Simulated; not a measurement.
# Cu_i (void) (+1) in a 54-atom cell of SrO (Fm-3m), part 2 of 2

One charge state (+1) of a interstitial in SrO (Fm-3m), run in a cell of 54 host atoms with 1 Cu put in.

Plane-wave PAW DFT, r2SCAN; relaxation and single points of a defect supercell at fixed charge in a uniform background.

So far: Starting point; Relaxation, r2SCAN.

### Step 3. Levels and charges at this geometry

Level of this step: plane-wave PAW DFT, r2SCAN; single point of a charged defect supercell on the structure relaxed with r2SCAN; PAW set soft_1.

The relaxed structure is kept and the sampling changed to a 2×2×2 shifted mesh. This run also reports how far each state near the gap is spread.

The sampling is now a 2×2×2 shifted mesh.

Input file qp1.point/input.yaml:

```yaml
crystal:
  checkpoint: "../qp1.relax.run"
  host: checkpoint
total_charge: 1
basis:
  ecutwfc: 500
  xc_grid: 2
hamiltonian:
  xc: r2scan
  pseudopotentials: { kind: paw, paw: { folder: soft_1 } }
kpoints:
  mp_grid: { grid: [2, 2, 2], shift: [0.5, 0.5, 0.5] }
scf:
  occupations: { method: fermi_dirac, width: 0.01 }
  max_iter: 60
output:
  forces: true
  eigenvalues: true
  charged_corrections:
    epsilon: 3.86
    static_epsilon: 21.43
    defect_position: [0.25, 0.25, 0.916667]
  eigenstates: { localisation: true }
  populations: true
  band_densities: [{ bands: [v1, v1] }, { bands: [c1, c1] }]
  write_density: true
  write_potential: true
  volumetric_format: npy
  elf: true
checkpoint:
  read: "../qp1.relax.run"
  write: "../qp1.point.run"
  compress: false
  write_wavefunctions: false
  write_every: 100000
```

Launch:

```bash
$ dft run input.yaml --threads 4 --pin off --max-ram 15073MiB --backend cpu --events-out ev --progress --plain --runs-dir out
```

Numbers of over 12 decimals in the logs are rounded to 6 here.

The program printed:

```text
[...]
crystal.checkpoint: the structure is that of <dir>, a `relax` run, at its step 5: its result, under r2scan at a charge of 1 e; 55 atoms read, 0 with a starting moment; crystal.structure_sha256 for this input is
[...]
Crystal: 55 atoms, lattice volume = 927.516 Å³
Basis set: ecut = 500 eV, 23505 PW (Γ), exchange–correlation on 160×160×160 points (8 copies of the dense FFT grid, shifted against one another)
Bands: 280, of which v1, the nominal top of the filled ones, is band 225 counted from 1 (224 counted from 0)
Symmetry: 1 space group operations
[...]
k-points: 4 of 8 (time reversal used)
[...]
SCF iter   1: F=—  HF=-118068.151329 eV  |F-HF|=—  |Δ(HF+E_count)|=         —  Δρ=5.49e-4  dr2=2.96e-3  dr2_τ=1.56e-4  ethr=2.66e-7  ⟨swp⟩=15.0  Hψ=10540  notcnv=0  defer=2
eigensolver tolerance schedule calibrated: the retry pair's looser diagonalisation under-reported the residual by θ = 0.60 (0.15/decade); [...]
[...]
SCF iter   2: F=—  HF=-118068.150716 eV  |F-HF|=—  |Δ(HF+E_count)|=   6.13e-4  Δρ=2.64e-4  dr2=3.03e-4  dr2_τ=1.15e-4  ethr=2.66e-7  ⟨swp⟩=3.0  Hψ=2084  notcnv=0  defer=4
[...]
SCF iter   7: F=-118068.152429 eV  HF=-118068.152429 eV  |F-HF|=3.14e-9  |Δ(HF+E_count)|=   1.03e-8  Δρ=1.68e-6  dr2=1.75e-8  dr2_τ=2.74e-9  ethr=1.03e-11  ⟨swp⟩=20.8  Hψ=9812  notcnv=0
SCF 1 converged in 7 iterations: F = -118068.152429 eV  dr2 = 1.75e-8
[...]
SCF converged after 7 iterations
Free energy (F): -118068.152429 eV
[...]
Internal energy: -118068.152429 eV  (E = F + TS)
E sigma→0 (E₀):  -118068.152429 eV
Fermi energy:    10.216686 eV
[...]
--- Forces (eV/Å), atoms counted from 1 ---
  atom   1  Sr    -0.00177752    -0.00328375    -0.00010094
  atom   2  O     -0.00216215    -0.00131483    -0.00317882
  [... 2 atoms left out ...]
  atom   5  Sr     0.00828545     0.00595826     0.00356263
  [... 2 atoms left out ...]
  atom   8  O      0.01457192    -0.01600327    -0.01576848
  [... 2 atoms left out ...]
  atom  11  Sr    -0.00825785     0.00360139    -0.00636377
  [... 8 atoms left out ...]
  atom  20  O     -0.01499783     0.01527595    -0.01249815
  [... 2 atoms left out ...]
  atom  23  Sr     0.00810682    -0.01127653    -0.01231362
  [... 2 atoms left out ...]
  atom  26  O      0.01286457     0.01438414     0.01489717
  [... 3 atoms left out ...]
  atom  30  O     -0.01151787    -0.01337846     0.01347338
  [... 12 atoms left out ...]
  atom  43  Sr     0.00661050     0.00374122     0.00328184
  [... 11 atoms left out ...]
  atom  55  Cu     0.00786757     0.00344167     0.00005251
  max |Σ_I F_I| component: 3.24e-3 eV/Å
--- Charged-cell corrections in eV (Makov–Payne, q = +1.000 e, ε = 3.860 of the electrons, 21.430 with the ions) ---
[...]
E_corr1          = +0.552417  (monopole, q²α_M/2εL)
  F Makov-Payne    = n/a  (the rows are of the electrons' constant alone; dft place-levels tells what screens the charge)
[...]
--- Band table (eV) ---
[...]
[... further k-points left out ...]
--- Löwdin populations: 55 sites ---
  site symbol       q [e]
     0     Sr      8.3116
     1      O      7.3762
  [... 2 atoms left out ...]
     4     Sr      8.3112
  [... 2 atoms left out ...]
     7      O      7.3157
  [... 2 atoms left out ...]
    10     Sr      8.3114
  [... 8 atoms left out ...]
    19      O      7.3154
  [... 2 atoms left out ...]
    22     Sr      8.3112
  [... 2 atoms left out ...]
    25      O      7.3157
  [... 3 atoms left out ...]
    29      O      7.3152
  [... 12 atoms left out ...]
    42     Sr      8.3288
  [... 11 atoms left out ...]
    54     Cu     18.3651
  spilling = 0.017685 (of n_electrons = 450.000000)
--- Band densities, each state counted as filled ---
  window                                       electrons  max residual (eV)  cut levels
  bands: [v1, v1]                               2.000000             4.7e-9           0
  bands: [c1, c1]                               2.000000             1.8e-4           0
```

Wall time 2.4 min (4 threads of Arm Neoverse V1, shared host); peak memory 5.9 GiB.

Under r2SCAN at a 2×2×2 shifted mesh the largest force component on this structure is 0.02 eV/Å.

From eigenstates.tsv, first k-point; energies on the run's zero. The participation number counts the atoms that a state is spread over, of 55; bands count from 0.

| spin | band | energy (eV) | occupation | participation | largest share on | share |
| --- | --- | --- | --- | --- | --- | --- |
| both | 219 | 7.616 | 2.00 | 13.1 | O6 | 0.17 |
| both | 220 | 8.285 | 2.00 | 2.2 | Cu55 | 0.66 |
| both | 221 | 8.285 | 2.00 | 2.2 | Cu55 | 0.66 |
| both | 222 | 8.645 | 2.00 | 2.4 | Cu55 | 0.62 |
| both | 223 | 8.663 | 2.00 | 2.5 | Cu55 | 0.61 |
| both | 224 | 8.665 | 2.00 | 2.5 | Cu55 | 0.62 |
| both | 225 | 11.974 | 0.00 | 49.2 | Cu55 | 0.04 |
| both | 226 | 12.027 | 0.00 | 48.4 | Sr53 | 0.03 |
| both | 227 | 12.028 | 0.00 | 48.4 | Sr15 | 0.04 |
| both | 228 | 12.410 | 0.00 | 49.5 | Cu55 | 0.05 |
| both | 229 | 12.512 | 0.00 | 48.5 | Sr29 | 0.03 |

Under r2SCAN at the first k-point of a 2×2×2 shifted mesh, the highest filled state is spread over 2 of 55 atoms, and the lowest empty one, 3.31 eV above it, is spread over 49 of 55 atoms.

Valence electrons by atom (Löwdin), nearest atoms first, with the excess over far atoms of the same element, which can also hold differences between inequivalent host sites (the log counts sites from 0):

| atom | distance from the centre (Å) | electrons | excess |
| --- | --- | --- | --- |
| Cu55 | 0.01 | 18.365 | - |
| O8 | 2.11 | 7.316 | -0.057 |
| O26 | 2.12 | 7.316 | -0.057 |
| O30 | 2.12 | 7.315 | -0.058 |
| O20 | 2.12 | 7.315 | -0.057 |
| Sr11 | 2.51 | 8.311 | -0.018 |
| Sr1 | 2.51 | 8.312 | -0.018 |
| Sr5 | 2.52 | 8.311 | -0.018 |

Smooth density of the highest filled band in the ac plane at fractional y = 0.250, through the centre, with atoms of Cu within 0.45 Å of it.

Ten steps, logarithmic in the rise over the least value, from '_' (0.0 Å⁻³) to '@' (2.7 Å⁻³), each cell a mean:
```
__________--**##==____________________________________________
__________::**@@@@==::________________________________________
____________::##@@##==..______________________________________
______________::++++--..______________________________________
______________________________________________________________
____________________..________________________________________
____________________....______________________________________
______________________________________________________________
______________________________________________________________
______________________________________________________________
______________________________________________________________
______________________________________________________________
______________________________________________________________
______________________________________________________________
______________________________________________________________
______________________________________________________________
______________________________________________________________
______________________________________________________________
______________________________________________________________
______________________________________________________________
______________________________________________________________
______________________________________________________________
__________....________________________________________________
__....____::----..____________________________________________
```
Columns run along a (10.9 Å), rows up along c (10.9 Å). Atoms in or near the plane, at fractional coordinates: Cu at (0.25, 0.92).

Smooth density of the lowest empty band in the ac plane at fractional y = 0.250, through the centre, with atoms of Cu within 0.45 Å of it.

Ten steps, logarithmic in the rise over the least value, from '0' (0.01 × 1e-2 Å⁻³) to '9' (3.57 × 1e-2 Å⁻³), each cell a mean:
```
1101345654211123444432113455442
3102456995431013455554203455554
4312566896554213455555422455554
4443466544565533444555554555544
3345545543444445543344445554333
2124542110011124541122113552112
2102443101221013442012102444201
2222344321111112343222112344321
1112344443200123344332112344432
3101345554321123444443101344444
4322455555443334444444422344444
4444555555444555444444455554444
3334554444433455433333345653333
1102453112221145410122113552011
1112455421110024431011112454211
2122455543211123443211112344432
2112345554321123444321112344443
3211345554431023444433102344444
4444444554443223444444322344444
3345544444444555444444445544433
2123442222223566432333345654322
1102454101111245410111103553111
1201455411210024431111012444200
1211456541221123443321123444421
```
Columns run along a (10.9 Å), rows up along c (10.9 Å). Atoms in or near the plane, at fractional coordinates: Cu at (0.25, 0.92).

Valence density in the ac plane at fractional y = 0.250, through the centre, with atoms of Cu within 0.45 Å of it. It is the smooth field of the valence electrons, not physical close to the nuclei.

Values in e/Å³, 13 rows by 16 columns, each cell a mean:
```
 0  0  1 13 13  1  0  0  0  0  0  0  0  0  0  0
 0  0  0  5 18  1  0  0  0  0  0  0  1  0  0  0
 0  1  1  0  0  0  0  1  1  0  0  0  1  1  0  0
 1  0  0  0  0  1  1  0  0  0  1  1  0  0  0  0
 0  0  0  0  0  0  0  0  0  0  0  1  0  0  0  0
 0  0  0  0  0  0  0  0  0  0  0  0  0  0  0  0
 0  1  1  0  0  0  0  1  1  0  0  0  1  1  0  0
 0  0  1  0  0  0  0  1  1  0  0  0  0  1  0  0
 1  0  0  0  0  1  1  0  0  0  0  1  0  0  0  0
 0  0  0  0  0  0  0  0  0  0  0  0  0  0  0  0
 0  1  1  0  0  0  0  1  0  0  0  0  1  1  0  0
 0  0  1  0  0  0  0  1  1  0  0  0  1  1  0  0
 1  1  0  0  0  1  1  0  0  0  1  1  0  0  0  0
```
Columns run along a (10.9 Å), rows up along c (10.9 Å). Atoms in or near the plane, at fractional coordinates: Cu at (0.25, 0.92).

From the caveats of place-levels on the r2SCAN run of this state at a 2×2×2 shifted mesh, each cut to its opening words:

- charge +1: how wide its charge is, is not read beside other atoms or cores, and a band state would take no correction
- charge +1: its alignment with the host at atomic sites is doubtful: the mean over the far sites moves by -0.0853 eV from their farther parts to their nearer, more than [...]
- charge +1: its displacements don't fall off away from the defect: farther atoms stand 0.018 Å off the host's places

### Step 4. Summary of results

| Quantity | Value |
| --- | --- |
| charge | +1 |
| total moment | none, the run has no spin polarisation |
| energy gained in the first finished relaxation of this state as set up | 3.55 eV, from the start as set up |
| largest displacement from the places given at the start | 0.28 Å |
| neighbours of Cu55 | O 2.11, O 2.12, O 2.12, O 2.12, Sr 2.51, Sr 2.51, Sr 2.52, Sr 2.52 Å |
| highest filled state at the first k-point | spread over 2 of 55 atoms |
| lowest empty state at the first k-point | 3.31 eV above it, spread over 49 of 55 atoms |

**Reading.** At charge +1 the cell relaxes by 3.55 eV from its start (a figure that depends in part on that start) in its first finished relaxation; after the last one (r2SCAN) atoms stand up to 0.28 Å from the places given at the start; at the first k-point the highest filled state is spread over 2 of 55 atoms and the lowest empty one lies 3.31 eV above it. place-levels (r2SCAN) holds charge +1 at 0 μB, and puts (+2/+1) at 0.43 eV and (+1/0) at 3.85 eV (with band filling) above the valence top, with a gap of 3.80 eV. The energy fell by 3.551 eV from the randomly displaced start; against the sites as typed, Sr23 ends farthest off, by 0.28 Å, once the mean shift is taken out. Against a neutral run at the same places, place-levels reads the difference in charge as wide (4.02 Å where it is widest against the cell, wide from 1.55 Å); the carrier so read can be that of either run. Limits: r2SCAN makes the gap too small and tends to spread out bound carriers.

[Logs are printed without paths, hosts, clocks, repeated set-up lines and the standing remarks that a program may print on its own settings, such as how far it seeks lower states.]

[Hosts, paths, dates, database ids (printed as entryN), source tags and the programs' standing remarks are cut or masked in the printed files.]

[A defect's name tells the site on which it was built; relaxed atoms can leave that site.]

[For some hosts the program warned that the k-mesh of the response run may be too coarse for force constants and the static dielectric constant; such warnings are not shown here.]
